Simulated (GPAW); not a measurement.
CuCl (Nantokite), treated twice.

The database entry behind the starting cell differs from later determinations by our own check (0.1 to 0.3 % short, probably kX units), so it need not match the best structure at ambient conditions.

```xyz
2
Lattice="0.0000 2.7028 2.7028 2.7028 0.0000 2.7028 2.7028 2.7028 0.0000" Properties=species:S:1:pos:R:3 pbc="T T T"
Cu    0.0000    0.0000    0.0000
Cl    1.3514    1.3514    1.3514
```

The cell and positions come from the Crystallography Open Database and are kept as given unless a step says otherwise.

The first (GPAW, G0W0 on PBE, PAW, 6×6×6 mesh, 207 bands, screening to 175 eV, Godby-Needs plasmon pole) moved the gap on the mesh from 0.54 eV to 1.52 eV.

**Question.** What gap does the second give (GPAW, G0W0 with rALDA vertex on PBE, PAW, 6×6×6 mesh, 96 bands, screening to 105 eV, Godby-Needs plasmon pole)?

1.99 eV, that is +0.48 eV from the first. 

These stock PAW sets were not made for GW.

In the G0W0 with rALDA vertex run levels were corrected at 1 k point alone, so a gap called «on the mesh» is the least over those, and an edge elsewhere would be missed.

Wall times in the study that this comes from, which may hold more runs than are used here (GPAW, PBE, CuCl, 2 atoms, k-mesh 6×6×6, cutoff 600 eV), all on 4 MPI ranks of AMD EPYC 9R45 (Zen 5), shared host:

| run | bands | screening cutoff | frequencies | wall time |
| --- | --- | --- | --- | --- |
| states at fixed density | 217 | – | – | 8.9 s |
| GW | 207 | 175 eV | plasmon pole | 7.8 min |
| GW | 96 | 105 eV | plasmon pole | 1.7 min |

Each time is that of one step. Some steps read the files of earlier runs, which need not all be listed here.

[Paths, hosts, dates, memory and timing lines, banners, echoed tables and standing remarks are left out of the program output.]

[Logs are printed without paths, hosts, clocks, repeated set-up lines and the standing remarks that a program may print on its own settings, such as how far it seeks lower states.]

[Runs of the session that timed out or met a known fault of the program may be left out.]

[Hosts, paths, dates, database ids (printed as entryN), source tags and the programs' standing remarks are cut or masked in the printed files.]
